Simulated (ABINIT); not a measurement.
**RbH (Fm-3m): G0W0 in ABINIT against the bands in the screening**

Wanted: the cheapest bands in the screening that holds the gap of RbH (Fm-3m).

Calculated with ABINIT 10.8.3; LDA and many-body steps on it, plane waves.

The database entry behind the starting cell differs from later determinations by our own check (0.1 to 0.3 % short, probably kX units), so it need not match the best structure at ambient conditions.

**1. The structure**

It takes space group Fm-3m (No. 225, cubic). The conventional cell has a = 6.037 Å, b = 6.037 Å, c = 6.037 Å, α = 90.00°, β = 90.00°, γ = 90.00°. Nearest to Rb lie 6 H at 3.02 Å. Nearest to H lie 6 Rb at 3.02 Å. Farther neighbours are not listed.

The cell and positions come from the Crystallography Open Database and are kept as given unless a step says otherwise.

**2. Screening, 4×4×4 mesh, 13 bands, screening to 106.1 eV**

This step: ABINIT 10.8.3; RPA screening on LDA, plane waves, norm-conserving pseudopotentials.

The RPA dielectric matrix is built and inverted for each q.

File run.abi:

```
acell 3*1.0 Angstrom
rprim 
  0.000000000000 3.018500000000 3.018500000000
  3.018500000000 0.000000000000 3.018500000000
  3.018500000000 3.018500000000 0.000000000000
ntypat 2
znucl 37 1
natom 2
typat 1 2
xred 
  0.000000000000 0.000000000000 0.000000000000
  0.500000000000 0.500000000000 0.500000000000
pp_dirpath "pseudos"
pseudos "Rb.upf, H.upf"
ecut 31
ngkpt 4 4 4
nshiftk 1
shiftk 0 0 0
kptopt 1
chksymbreak 0
istwfk *1
occopt 1
irdwfk 1
optdriver 3
nband 13
ecuteps 3.9
inclvkb 2
awtr 1
symchi 1
indata_prefix "in"
outdata_prefix "out"
tmpdata_prefix "tmp"
```

The run is started by

```
> OMP_NUM_THREADS=1 mpirun -n 4 abinit run.abi > log
```

Output:

```text
.Version 10.8.3 of ABINIT. v10.8.2 released Aug 2026.

 Symmetries : space group Fm -3 m (#225); Bravais cF (face-center cubic)
[... echo of the input left out ...]
== DATASET  1 ==================================================================
-   mpi_nproc: 4, omp_nthreads: 1 (-1 if OMP is not activated)

--- !DatasetInfo
iteration_state: {dtset: 1, }
dimensions: {natom: 2, nkpt: 8, mband: 13, nsppol: 1, nspinor: 1, nspden: 1, mpw: 3119, }
cutoff_energies: {ecut:  31.0, pawecutdg:  -1.0, }
electrons: {nelect:   1.00000000E+01, charge:   0.00000000E+00, occopt:   1.00000000E+00, tsmear:   1.00000000E-02, }

 SCREENING: Calculation of the susceptibility and dielectric matrices

 Based on a program developped by R.W. Godby, V. Olevano, G. Onida, and L. Reining.
 Incorporated in ABINIT by V. Olevano, G.-M. Rignanese, and M. Torrent.
.Using double precision arithmetic ; gwpc =  8

[... cell and pseudopotentials left out ...]
--------------------------------------------------------------------------------

 ==== K-mesh for the wavefunctions ====
 Number of points in the irreducible wedge :     8
[... list of points left out ...]
 Together with 48 symmetry operations and time-reversal symmetry
 yields    64 points in the full Brillouin Zone.

 ==== Q-mesh for the screening function ====
 Number of points in the irreducible wedge :     8
[... list of points left out ...]
 Together with 48 symmetry operations and time-reversal symmetry
 yields    64 points in the full Brillouin Zone.

 setmesh: FFT mesh size selected  =    27x   27x   27
          total number of points  =        19683

 vcoul_init : cutoff-mode = AUXILIARY_FUNCTION
 q-points for optical limit:   1
     1)      0.000010    0.000020    0.000030

- screening: taking advantage of time-reversal symmetry
- Maximum band index for partially occupied states nbvw = 5
- Remaining bands to be divided among processors   nbcw = 8
- Number of bands treated by each node ~2

 Number of electrons calculated from density =   10.0000; Expected =   10.0000
 average of density, n =  0.026940
 r_s =    2.0694
 omega_plasma =   15.8327 [eV]

 calculating chi0 at frequencies [eV] :
  1    0.000000E+00    0.000000E+00
  2    0.000000E+00    1.583272E+01

--------------------------------------------------------------------------------
  q-point number  1        q = ( 0.000000, 0.000000, 0.000000) [r.l.u.]
--------------------------------------------------------------------------------
[... chi0 elements left out ...]
 For q-point:  0.000010 0.000020 0.000030
  dielectric constant =   2.8673
  dielectric constant without local fields =   3.2585

  Average fulfillment of the sum rule on Im[epsilon] for q-point    1 :     24.26  [%]
[... wings left out ...]
  q-point number  2        q = ( 0.250000, 0.000000, 0.000000) [r.l.u.]
--------------------------------------------------------------------------------
[... chi0 elements left out ...]
  Average fulfillment of the sum rule on Im[epsilon] for q-point    2 :     61.90  [%]

 [... 6 further q-points ...]
```

The job ended after 2.4 s (4 MPI ranks of Arm Neoverse V2, shared host; peak memory 0.12 GiB; 9 s of CPU time).

Numbers from this step:

- ε∞ with local fields, on this mesh, along the program's q direction: 2.867
- the same without local fields: 3.259
- plasma frequency: 15.83 eV
- plane waves in the screening matrix: 137

Local fields lower ε∞ by 12 %.

**3. 13 bands**

The self-energy is evaluated for the states that the input lists, and the levels follow from it, in one-shot runs by the linearised quasiparticle equation.

This step: G0W0 on LDA, plane waves, norm-conserving pseudopotentials.

Changes to run.abi since step 2:

```diff
@@ -23,8 +23,17 @@
 irdwfk 1
-optdriver 3
-nband 13
+optdriver 4
+nband 36
+gwcalctyp 0
+ecutsigx 31
+symsigma 1
+nkptgw 2
+kptgw 
+  0.5000000000 0.0000000000 0.0000000000
+  0.0000000000 0.0000000000 0.0000000000
+bdgw 
+  3 8
+  2 9
 ecuteps 3.9
-inclvkb 2
-awtr 1
-symchi 1
+irdscr 1
+ppmodel 1
 indata_prefix "in"
```

Output:

```text
.Version 10.8.3 of ABINIT. v10.8.2 released Aug 2026.

 Symmetries : space group Fm -3 m (#225); Bravais cF (face-center cubic)
[... echo of the input left out ...]
== DATASET  1 ==================================================================
-   mpi_nproc: 4, omp_nthreads: 1 (-1 if OMP is not activated)

--- !DatasetInfo
iteration_state: {dtset: 1, }
dimensions: {natom: 2, nkpt: 8, mband: 36, nsppol: 1, nspinor: 1, nspden: 1, mpw: 3119, }
cutoff_energies: {ecut:  31.0, pawecutdg:  -1.0, }
electrons: {nelect:   1.00000000E+01, charge:   0.00000000E+00, occopt:   1.00000000E+00, tsmear:   1.00000000E-02, }

 SIGMA: Calculation of the GW corrections

 Based on a program developped by R.W. Godby, V. Olevano, G. Onida, and L. Reining.
 Incorporated in ABINIT by V. Olevano, G.-M. Rignanese, and M. Torrent.
.Using double precision arithmetic ; gwpc =  8

[... cell and pseudopotentials left out ...]
--------------------------------------------------------------------------------

 ==== K-mesh for the wavefunctions ====
 Number of points in the irreducible wedge :     8
[... list of points left out ...]
 Together with 48 symmetry operations and time-reversal symmetry
 yields    64 points in the full Brillouin Zone.

 ==== Q-mesh for screening function ====
 Number of points in the irreducible wedge :     8
[... list of points left out ...]
 Together with 48 symmetry operations and time-reversal symmetry
 yields    64 points in the full Brillouin Zone.

 vcoul_init : cutoff-mode = AUXILIARY_FUNCTION
 q-points for optical limit:   1
     1)      0.000010    0.000020    0.000030
 setmesh: FFT mesh size selected  =    45x   45x   45
          total number of points  =        91125

 Number of electrons calculated from density =   10.0000; Expected =   10.0000
 average of density, n =  0.026940
 r_s =    2.0694
 omega_plasma =   15.8327 [eV]

 === KS Band Gaps ===
  >>>> For spin  1
   Minimum direct gap =   2.5356 [eV], located at k-point      :   0.5000  0.0000  0.0000
   Fundamental gap    =   2.5356 [eV], Top of valence bands at :   0.5000  0.0000  0.0000
                                       Bottom of conduction at :   0.5000  0.0000  0.0000
 SIGMA fundamental parameters:
 PLASMON POLE MODEL  1
 number of plane-waves for SigmaX                 3119
 number of plane-waves for SigmaC and W            137
 number of plane-waves for wavefunctions          3119
 number of bands                                    36
 number of independent spin polarizations            1
 number of spinorial components                      1
 number of k-points in IBZ                           8
 number of q-points in IBZ                           8
 number of symmetry operations                      48
 number of k-points in BZ                           64
 number of q-points in BZ                           64
 number of frequencies for dSigma/dE                 9
 frequency step for dSigma/dE [eV]                0.25
 number of omega for Sigma on real axis              0
 max omega for Sigma on real axis  [eV]           0.00
 zcut for avoiding poles [eV]                     0.10

 EPSILON^-1 parameters (SCR file):
 dimension of the eps^-1 matrix on file            137
 dimension of the eps^-1 matrix used               137
 number of plane-waves for wavefunctions          3119
 number of bands                                    13
 number of q-points in IBZ                           8
 number of frequencies                               2
 number of real frequencies                          1
 number of imag frequencies                          1

 matrix elements of self-energy operator (all in [eV])

 Perturbative Calculation

--- !SelfEnergy_ee
iteration_state: {dtset: 1, }
kpoint     : [   0.500,    0.000,    0.000, ]
spin       : 1
KS_gap     :    2.536
QP_gap     :    4.933
Delta_QP_KS:    2.398
data: !SigmaeeData |
     Band     E0 <VxcDFT>   SigX SigC(E0)      Z dSigC/dE  Sig(E)    E-E0       E
        3 -10.629 -15.147 -20.890   2.920   0.782  -0.279 -17.354  -2.206 -12.836
        4 -10.629 -15.147 -20.890   2.920   0.782  -0.279 -17.354  -2.206 -12.836
        5  -0.550 -10.050 -13.445   2.029   0.779  -0.284 -11.113  -1.063  -1.613
        6   1.985  -6.866  -2.799  -2.478   0.840  -0.190  -5.531   1.335   3.320
        7   5.472  -8.410  -3.519  -2.645   0.832  -0.202  -6.540   1.870   7.342
        8   5.472  -8.410  -3.519  -2.645   0.832  -0.202  -6.540   1.870   7.342

--- !SelfEnergy_ee
iteration_state: {dtset: 1, }
kpoint     : [   0.000,    0.000,    0.000, ]
spin       : 1
KS_gap     :    8.543
QP_gap     :   10.946
Delta_QP_KS:    2.403
data: !SigmaeeData |
     Band     E0 <VxcDFT>   SigX SigC(E0)      Z dSigC/dE  Sig(E)    E-E0       E
[...]
7   6.044  -8.470  -3.307  -2.820   0.826  -0.211  -6.535   1.935   7.979
        8   6.044  -8.470  -3.307  -2.820   0.826  -0.211  -6.535   1.935   7.979
        9   6.044  -8.470  -3.307  -2.820   0.826  -0.211  -6.535   1.935   7.979

== END DATASET(S) ==============================================================
================================================================================

 -outvars: echo values of variables after computation  --------
           etotal      0.0000000000E+00
            nband          36
             nkpt           8
          spgroup         225
 [... the other variables as echoed above ...]

 Calculation completed.
```

Elapsed: 3.4 s, on 4 MPI ranks; peak memory 0.5 GiB.

Numbers from this step:

| Item | Value |
| --- | --- |
| G0W0 gap on the points computed | 4.933 eV |
| starting gap on the mesh | 2.536 eV |
| k of the valence top | 0.5, 0, 0 |
| k of the conduction bottom | 0.5, 0, 0 |
| Z at the valence top | 0.779 |
| Z at the conduction bottom | 0.84 |
| least direct G0W0 gap on the computed points | 4.933 eV |

The gap on the mesh goes from 2.54 eV to 4.93 eV, a correction of +2.40 eV.

**4. Screening, 4×4×4 mesh, 36 bands, screening to 106.1 eV**

This step: RPA screening on LDA, plane waves, norm-conserving pseudopotentials.

Changes to run.abi since step 3:

```diff
@@ -23,17 +23,8 @@
 irdwfk 1
-optdriver 4
+optdriver 3
 nband 36
-gwcalctyp 0
-ecutsigx 31
-symsigma 1
-nkptgw 2
-kptgw 
-  0.5000000000 0.0000000000 0.0000000000
-  0.0000000000 0.0000000000 0.0000000000
-bdgw 
-  3 8
-  2 9
 ecuteps 3.9
-irdscr 1
-ppmodel 1
+inclvkb 2
+awtr 1
+symchi 1
 indata_prefix "in"
```

Output:

```text
.Version 10.8.3 of ABINIT. v10.8.2 released Aug 2026.

 Symmetries : space group Fm -3 m (#225); Bravais cF (face-center cubic)
[... echo of the input left out ...]
== DATASET  1 ==================================================================
-   mpi_nproc: 4, omp_nthreads: 1 (-1 if OMP is not activated)

--- !DatasetInfo
iteration_state: {dtset: 1, }
dimensions: {natom: 2, nkpt: 8, mband: 36, nsppol: 1, nspinor: 1, nspden: 1, mpw: 3119, }
cutoff_energies: {ecut:  31.0, pawecutdg:  -1.0, }
electrons: {nelect:   1.00000000E+01, charge:   0.00000000E+00, occopt:   1.00000000E+00, tsmear:   1.00000000E-02, }

 SCREENING: Calculation of the susceptibility and dielectric matrices

 Based on a program developped by R.W. Godby, V. Olevano, G. Onida, and L. Reining.
 Incorporated in ABINIT by V. Olevano, G.-M. Rignanese, and M. Torrent.
.Using double precision arithmetic ; gwpc =  8

[... cell and pseudopotentials left out ...]
--------------------------------------------------------------------------------

 ==== K-mesh for the wavefunctions ====
 Number of points in the irreducible wedge :     8
[... list of points left out ...]
 Together with 48 symmetry operations and time-reversal symmetry
 yields    64 points in the full Brillouin Zone.

 ==== Q-mesh for the screening function ====
 Number of points in the irreducible wedge :     8
[... list of points left out ...]
 Together with 48 symmetry operations and time-reversal symmetry
 yields    64 points in the full Brillouin Zone.

 setmesh: FFT mesh size selected  =    27x   27x   27
          total number of points  =        19683

 vcoul_init : cutoff-mode = AUXILIARY_FUNCTION
 q-points for optical limit:   1
     1)      0.000010    0.000020    0.000030

- screening: taking advantage of time-reversal symmetry
- Maximum band index for partially occupied states nbvw = 5
- Remaining bands to be divided among processors   nbcw = 31
- Number of bands treated by each node ~7

 Number of electrons calculated from density =   10.0000; Expected =   10.0000
 average of density, n =  0.026940
 r_s =    2.0694
 omega_plasma =   15.8327 [eV]

 calculating chi0 at frequencies [eV] :
  1    0.000000E+00    0.000000E+00
  2    0.000000E+00    1.583272E+01

--------------------------------------------------------------------------------
  q-point number  1        q = ( 0.000000, 0.000000, 0.000000) [r.l.u.]
--------------------------------------------------------------------------------
[... chi0 elements left out ...]
 For q-point:  0.000010 0.000020 0.000030
  dielectric constant =   2.8983
  dielectric constant without local fields =   3.3165

  Average fulfillment of the sum rule on Im[epsilon] for q-point    1 :     63.65  [%]
[... wings left out ...]
  q-point number  2        q = ( 0.250000, 0.000000, 0.000000) [r.l.u.]
--------------------------------------------------------------------------------
[... chi0 elements left out ...]
  Average fulfillment of the sum rule on Im[epsilon] for q-point    2 :     84.75  [%]

 [... 6 further q-points ...]
```

It took 4 s on 4 MPI ranks; peak memory 0.47 GiB.

Numbers from this step:

```yaml
eps_infinity_with_local_fields_on_this_mesh_along_the_program_s_q_direction: 2.898
the_same_without_local_fields: 3.317
plasma_frequency: 15.83 eV
plane_waves_in_the_screening_matrix: 137
```

(Part 1 of 2 ends here.)

[Paths, hosts, dates, memory and timing lines, banners, echoed tables and standing remarks are left out of the program output.]

[Logs are printed without paths, hosts, clocks, repeated set-up lines and the standing remarks that a program may print on its own settings, such as how far it seeks lower states.]

[Runs of the session that timed out or met a known fault of the program may be left out.]

[Hosts, paths, dates, database ids (printed as entryN), source tags and the programs' standing remarks are cut or masked in the printed files.]

[G0W0 gaps are taken among the corrected bands and points alone; a level outside them can change the order at an edge.]

[Where the unnamed code stands beside ABINIT at settings called matched, ABINIT's density can come from a denser mesh and the files from another edition; pairs whose starting gaps differed by over 0.03 eV were left out, so agreement reads better than it is.]
